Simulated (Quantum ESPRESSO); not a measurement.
**Mg2Sn (Fm-3m): phonons by level of theory**

How much do the vibrations of Mg2Sn (Fm-3m) move from one level of theory to another?

Calculated with Quantum ESPRESSO 7.5; DFT LDA, scalar-relativistic, plane waves, PseudoDojo norm-conserving pseudopotentials.

The database entry behind the starting cell differs from later determinations by our own check (about 0.4 % short), so it need not match the best structure at ambient conditions.

## Step 1: The structure

The structure is cubic, space group Fm-3m (No. 225). Conventional cell: a = 6.739 Å, b = 6.739 Å, c = 6.739 Å, α = 90.00°, β = 90.00°, γ = 90.00°. Mg has 4 Sn at 2.92 Å nearest. Sn has 8 Mg at 2.92 Å nearest. Farther neighbours are not listed.

## Step 2: A first look

A cheap run with smearing and empty bands tells whether the crystal has a gap, which decides between fixed occupations and smearing later on.

Contents of probe.in:

```
 &control
    calculation='scf',
    prefix='x',
    outdir='./tmp',
    pseudo_dir='./pseudo',
    tprnfor=.true.,
    tstress=.true.,
    verbosity='high',
 /
 &system
    ibrav=0,
    nat=3,
    ntyp=2,
    ecutwfc=84.0,
    occupations='smearing',
    smearing='gaussian',
    degauss=0.01,
 /
 &electrons
    conv_thr=1.0d-07,
    mixing_beta=0.7,
    electron_maxstep=100,
 /
ATOMIC_SPECIES
 Mg     24.3050  Mg.upf
 Sn    118.7100  Sn.upf
CELL_PARAMETERS angstrom
     0.000000000    3.369500000    3.369500000
     3.369500000    0.000000000    3.369500000
     3.369500000    3.369500000    0.000000000
ATOMIC_POSITIONS crystal
 Mg     0.250000000   0.250000000   0.250000000
 Mg     0.750000000   0.750000000   0.750000000
 Sn     0.000000000   0.000000000   0.000000000
K_POINTS automatic
 6 6 6 0 0 0
```

Started as:

```
OMP_NUM_THREADS=1 mpirun -n 4 pw.x -nk 4 -in probe.in > probe.out
```

Output:

```text
[banners, grids, parts of the stress and lines that vanish by symmetry left out]
Program PWSCF v.7.5
     Message from routine setup:
     using ibrav=0 with symmetry is DISCOURAGED, use correct ibrav instead
[...]
kinetic-energy cutoff     =      84.0000  Ry
     charge density cutoff     =     336.0000  Ry
     scf convergence threshold =      1.0E-07
[...]
Exchange-correlation= SLA  PW   NOGX NOGC
                           (   1   4   0   0   0   0   0)
[...]
48 Sym. Ops., with inversion, found
[...]
(     0          1          0      )
                  (     0          0          1      )
[...]
( -0.0000000  1.0000000  0.0000000 )
                  ( -0.0000000  0.0000000  1.0000000 )
[...]
(     1          0         -1      )
                  (     0          0         -1      )
[...]
(    -1          1          0      )
                  (     0          1         -1      )
[...]
( -1.0000000  0.0000000 -0.0000000 )
                  ( -0.0000000  1.0000000 -0.0000000 )
[...]
number of k points=    16  Gaussian smearing, width (Ry)=  0.0100
[...]
End of self-consistent calculation
[...]
the Fermi energy is     6.9039 ev
!    total energy              =    -394.32644528 Ry
[...]
convergence has been achieved in   6 iterations
[...]
atom    1 type  1   force =     0.00000000   -0.00000000   -0.00000000
     atom    2 type  1   force =    -0.00000000    0.00000000    0.00000000
     atom    3 type  2   force =    -0.00000000   -0.00000000    0.00000000
[...]
Total force =     0.000000     Total SCF correction =     0.000000
[...]
total   stress  (Ry/bohr**3)                   (kbar)     P=      -14.43
[...]
XML data file, charge density, pseudopotentials, collected wavefunctions

   JOB DONE.
```

Run time: 8 s. Hardware: 4 MPI ranks of Intel Xeon at 2.70GHz, shared host; 30 s of CPU time.

Numbers from this step:

| Quantity | Value |
| --- | --- |
| volume per atom | 25.50 Å³ |
| pressure | -1.443 GPa |
| gap on the k-mesh | 0 eV |

No gap opens on this mesh, so smearing is kept; the start stands at -1.4 GPa.

## Step 3: Relaxation

The relaxation runs at a cutoff a fifth above that of the response, since stress converges more slowly with the basis than frequencies do. Forces and stress are brought to rest with tight thresholds.

Contents of relax.in:

```
 &control
    calculation='vc-relax',
    prefix='x',
    outdir='./tmp',
    pseudo_dir='./pseudo',
    tprnfor=.true.,
    tstress=.true.,
    forc_conv_thr=2.0d-05,
    etot_conv_thr=1.0d-07,
    nstep=40,
 /
 &system
    ibrav=0,
    nat=3,
    ntyp=2,
    ecutwfc=101,
    occupations='smearing',
    smearing='mv',
    degauss=0.02,
 /
 &electrons
    conv_thr=1.0d-11,
    mixing_beta=0.7,
    electron_maxstep=100,
 /
 &ions
 /
 &cell
    press_conv_thr=0.2,
 /
ATOMIC_SPECIES
 Mg     24.3050  Mg.upf
 Sn    118.7100  Sn.upf
CELL_PARAMETERS angstrom
     0.000000000    3.369500000    3.369500000
     3.369500000    0.000000000    3.369500000
     3.369500000    3.369500000    0.000000000
ATOMIC_POSITIONS crystal
 Mg     0.250000000   0.250000000   0.250000000
 Mg     0.750000000   0.750000000   0.750000000
 Sn     0.000000000   0.000000000   0.000000000
K_POINTS automatic
 10 10 10 0 0 0
```

Started as:

```
OMP_NUM_THREADS=1 mpirun -n 4 pw.x -nk 4 -in relax.in > relax.out
```

Output:

```text
[banners, grids, parts of the stress and lines that vanish by symmetry left out]
[banner, memory and clock lines left out]
Program PWSCF v.7.5

[...]
kinetic-energy cutoff     =     101.0000  Ry
     charge density cutoff     =     404.0000  Ry
     scf convergence threshold =      1.0E-11
[...]
energy convergence thresh.=      1.0E-07
     force convergence thresh. =      2.0E-05
     press convergence thresh. =      2.0E-01
     Exchange-correlation= SLA  PW   NOGX NOGC
                           (   1   4   0   0   0   0   0)
[...]
48 Sym. Ops., with inversion, found
[...]
number of k points=    47  Marzari-Vanderbilt smearing, width (Ry)=  0.0200
[...]
End of self-consistent calculation
[...]
the Fermi energy is     6.9235 ev
!    total energy              =    -394.32842437 Ry
[...]
convergence has been achieved in   8 iterations
[...]
atom    1 type  1   force =    -0.00000000    0.00000000    0.00000000
     atom    2 type  1   force =     0.00000000   -0.00000000   -0.00000000
     atom    3 type  2   force =     0.00000000    0.00000000   -0.00000000
     Total force =     0.000000     Total SCF correction =     0.000000
[...]
total   stress  (Ry/bohr**3)                   (kbar)     P=      -14.14
[...]
number of bfgs steps    =   0
[...]
CELL_PARAMETERS (angstrom)
[...]
ATOMIC_POSITIONS (crystal)
Mg               0.2500000000        0.2500000000        0.2500000000
Mg               0.7500000000        0.7500000000        0.7500000000
Sn              -0.0000000000       -0.0000000000        0.0000000000
[...]
New effective cutoffs (rho, wfc):  405.80  101.48
[...]
End of self-consistent calculation
[...]
the Fermi energy is     6.9986 ev
!    total energy              =    -394.32874409 Ry
[...]
convergence has been achieved in   5 iterations
[...]
atom    1 type  1   force =    -0.00000000    0.00000000    0.00000000
     atom    2 type  1   force =    -0.00000000   -0.00000000   -0.00000000
     atom    3 type  2   force =     0.00000000   -0.00000000   -0.00000000
     Total force =     0.000000     Total SCF correction =     0.000000
[...]
total   stress  (Ry/bohr**3)                   (kbar)     P=      -11.17
[...]
number of bfgs steps    =   1
[...]
CELL_PARAMETERS (angstrom)
[...]
ATOMIC_POSITIONS (crystal)
Mg               0.2500000000        0.2500000000        0.2500000000
[...]
New effective cutoffs (rho, wfc):  408.74  102.22
[...]
End of self-consistent calculation
[...]
the Fermi energy is     7.1123 ev
!    total energy              =    -394.32907777 Ry
[...]
convergence has been achieved in   8 iterations
[...]
atom    1 type  1   force =     0.00000000   -0.00000000   -0.00000000
     atom    2 type  1   force =    -0.00000000    0.00000000    0.00000000
     atom    3 type  2   force =     0.00000000    0.00000000    0.00000000
     Total force =     0.000000     Total SCF correction =     0.000000
[...]
total   stress  (Ry/bohr**3)                   (kbar)     P=       -6.52
[...]
number of bfgs steps    =   2
[...]
CELL_PARAMETERS (angstrom)
[...]
ATOMIC_POSITIONS (crystal)
[...]
New effective cutoffs (rho, wfc):  412.86  103.25
[...]
End of self-consistent calculation
[...]
the Fermi energy is     7.2712 ev
!    total energy              =    -394.32924001 Ry
[...]
convergence has been achieved in   8 iterations
[...]
atom    1 type  1   force =    -0.00000000   -0.00000000   -0.00000000
     atom    2 type  1   force =     0.00000000    0.00000000    0.00000000
     atom    3 type  2   force =     0.00000000   -0.00000000    0.00000000
     Total force =     0.000000     Total SCF correction =     0.000000
[...]
total   stress  (Ry/bohr**3)                   (kbar)     P=        0.29
[...]
number of bfgs steps    =   3
[...]
CELL_PARAMETERS (angstrom)
[...]
ATOMIC_POSITIONS (crystal)
[...]
New effective cutoffs (rho, wfc):  412.68  103.20
[...]
End of self-consistent calculation
[...]
the Fermi energy is     7.2644 ev
!    total energy              =    -394.32924032 Ry
[...]
convergence has been achieved in   5 iterations
[...]
atom    1 type  1   force =    -0.00000000    0.00000000    0.00000000
     atom    2 type  1   force =     0.00000000   -0.00000000   -0.00000000
     atom    3 type  2   force =     0.00000000    0.00000000    0.00000000
     Total force =     0.000000     Total SCF correction =     0.000000
[...]
total   stress  (Ry/bohr**3)                   (kbar)     P=       -0.01
[...]
number of bfgs steps    =   4
[...]
small trust_radius: resetting bfgs history
[...]
CELL_PARAMETERS (angstrom)
[...]
ATOMIC_POSITIONS (crystal)
[...]
New effective cutoffs (rho, wfc):  412.68  103.20
[...]
End of self-consistent calculation
[...]
the Fermi energy is     7.2645 ev
!    total energy              =    -394.32924032 Ry
[...]
convergence has been achieved in   2 iterations
[...]
atom    1 type  1   force =     0.00000000    0.00000000    0.00000000
     atom    2 type  1   force =    -0.00000000    0.00000000    0.00000000
     atom    3 type  2   force =     0.00000000    0.00000000   -0.00000000
     Total force =     0.000000     Total SCF correction =     0.000000
[...]
total   stress  (Ry/bohr**3)                   (kbar)     P=       -0.01
[...]
bfgs converged in   6 scf cycles and   5 bfgs steps
[...]
End of BFGS Geometry Optimization
     Final enthalpy           =    -394.3292403190 Ry
     File ./tmp/x.bfgs deleted, as requested
[...]
CELL_PARAMETERS (angstrom)
[...]
ATOMIC_POSITIONS (crystal)
[...]
Mg               0.7500000000        0.7500000000        0.7500000000
Sn              -0.0000000000        0.0000000000        0.0000000000
[...]
Final scf calculation at the relaxed structure.
[...]
kinetic-energy cutoff     =     101.0000  Ry
     charge density cutoff     =     404.0000  Ry
     scf convergence threshold =      1.0E-13
[...]
press convergence thresh. =      2.0E-01
     Exchange-correlation= SLA  PW   NOGX NOGC
                           (   1   4   0   0   0   0   0)
[...]
48 Sym. Ops., with inversion, found
[...]
number of k points=    47  Marzari-Vanderbilt smearing, width (Ry)=  0.0200
[...]
c_bands:  1 eigenvalues not converged
[...]
End of self-consistent calculation
[...]
the Fermi energy is     7.2645 ev
!    total energy              =    -394.32923493 Ry
[...]
convergence has been achieved in  10 iterations
[...]
atom    1 type  1   force =    -0.00000000    0.00000000    0.00000000
     atom    2 type  1   force =    -0.00000000    0.00000000   -0.00000000
     atom    3 type  2   force =    -0.00000000    0.00000000   -0.00000000
     Total force =     0.000000     Total SCF correction =     0.000000
[...]
total   stress  (Ry/bohr**3)                   (kbar)     P=       -0.02
[...]
XML data file, charge density, pseudopotentials, collected wavefunctions
```

Run time: 3 min. Hardware: 4 MPI ranks.

The steps of the relaxation:

| step | energy less that of the first step (eV) | largest force (eV/Å) | pressure (GPa) | volume (Å³) |
| --- | --- | --- | --- | --- |
| 1 | 0.0000 | 0.0000 | -1.41 | 76.51 |
| 2 | -0.0044 | 0.0000 | -1.12 | 75.96 |
| 3 | -0.0089 | 0.0000 | -0.65 | 75.14 |
| 4 | -0.0111 | 0.0000 | 0.03 | 74.02 |
| 5 | -0.0111 | 0.0000 | 0.00 | 74.07 |
| 6 | -0.0111 | 0.0000 | 0.00 | 74.07 |
| 7 | -0.0110 | 0.0000 | 0.00 | 74.07 |

| conventional cell, symmetrised | before | after | change |
| --- | --- | --- | --- |
| a (Å) | 6.739 | 6.666 | -1.1 % |
| b (Å) | 6.739 | 6.666 | -1.1 % |
| c (Å) | 6.739 | 6.666 | -1.1 % |
| volume (Å³/atom) | 25.50 | 24.69 | -3.2 % |

Final coordinates:

```cif
data_structure
_symmetry_space_group_name_H-M 'P 1'
_symmetry_Int_Tables_number 1
_cell_length_a 4.7139
_cell_length_b 4.7139
_cell_length_c 4.7139
_cell_angle_alpha 60.000
_cell_angle_beta 60.000
_cell_angle_gamma 60.000
_cell_volume 74.07
loop_
_atom_site_label
_atom_site_type_symbol
_atom_site_fract_x
_atom_site_fract_y
_atom_site_fract_z
_atom_site_occupancy
Mg1 Mg 0.25000 0.25000 0.25000 1
Mg2 Mg 0.75000 0.75000 0.75000 1
Sn3 Sn 0.00000 0.00000 0.00000 1
```

The last row of the table of steps is pw.x's closing run on a basis chosen anew for the final cell, so its energy can jump.

Numbers from this step:

```
volume per atom : 24.69 Å³
pressure        : -0.002 GPa
```

The volume changes by -3.2 % from the cell with which this run began.

## Step 4: Self-consistent run for the response

The response is built on this ground state, so it is converged far tighter than an energy would need. Smearing stays on, as the first look found no gap above 0.3 eV.

Contents of scf.in:

```
 &control
    calculation='scf',
    prefix='x',
    outdir='./tmp',
    pseudo_dir='./pseudo',
    tprnfor=.true.,
    tstress=.true.,
 /
 &system
    ibrav=0,
    nat=3,
    ntyp=2,
    ecutwfc=84.0,
    occupations='smearing',
    smearing='mv',
    degauss=0.02,
 /
 &electrons
    conv_thr=1.0d-12,
    mixing_beta=0.7,
    electron_maxstep=100,
 /
ATOMIC_SPECIES
 Mg     24.3050  Mg.upf
 Sn    118.7100  Sn.upf
CELL_PARAMETERS angstrom
     0.000000000    3.333236104    3.333236104
     3.333236104    0.000000000    3.333236104
     3.333236104    3.333236104    0.000000000
ATOMIC_POSITIONS crystal
 Mg     0.250000000   0.250000000   0.250000000
 Mg     0.750000000   0.750000000   0.750000000
 Sn     0.000000000   0.000000000   0.000000000
K_POINTS automatic
 10 10 10 0 0 0
```

Started as:

```
OMP_NUM_THREADS=1 mpirun -n 4 pw.x -nk 4 -in scf.in > scf.out
```

Output:

```text
[banners, grids, parts of the stress and lines that vanish by symmetry left out]
[banner, memory and clock lines left out]
Program PWSCF v.7.5

[...]
kinetic-energy cutoff     =      84.0000  Ry
     charge density cutoff     =     336.0000  Ry
     scf convergence threshold =      1.0E-12
[...]
Exchange-correlation= SLA  PW   NOGX NOGC
                           (   1   4   0   0   0   0   0)
[...]
48 Sym. Ops., with inversion, found
[...]
number of k points=    47  Marzari-Vanderbilt smearing, width (Ry)=  0.0200
[...]
End of self-consistent calculation
[...]
the Fermi energy is     7.2645 ev
!    total energy              =    -394.32916040 Ry
[...]
convergence has been achieved in   9 iterations
[...]
atom    1 type  1   force =     0.00000000    0.00000000   -0.00000000
     atom    2 type  1   force =    -0.00000000   -0.00000000    0.00000000
     atom    3 type  2   force =    -0.00000000    0.00000000   -0.00000000
     Total force =     0.000000     Total SCF correction =     0.000000
[...]
total   stress  (Ry/bohr**3)                   (kbar)     P=       -0.15
[...]
XML data file, charge density, pseudopotentials, collected wavefunctions
```

It took 32 s on 4 MPI ranks; 2.1 min of CPU time.

Read from the output:

| Property | Result |
| --- | --- |
| pressure | -0.015 GPa |

The cell stands at -0.015 GPa, close enough for phonons.

[end of part 1 of 3]

[Host names and launcher messages were left out of these logs when they were recorded.]

[Logs are printed without paths, hosts, clocks, repeated set-up lines and the standing remarks that a program may print on its own settings, such as how far it seeks lower states.]

[Hosts, paths, dates, database ids (printed as entryN), source tags and the programs' standing remarks are cut or masked in the printed files.]
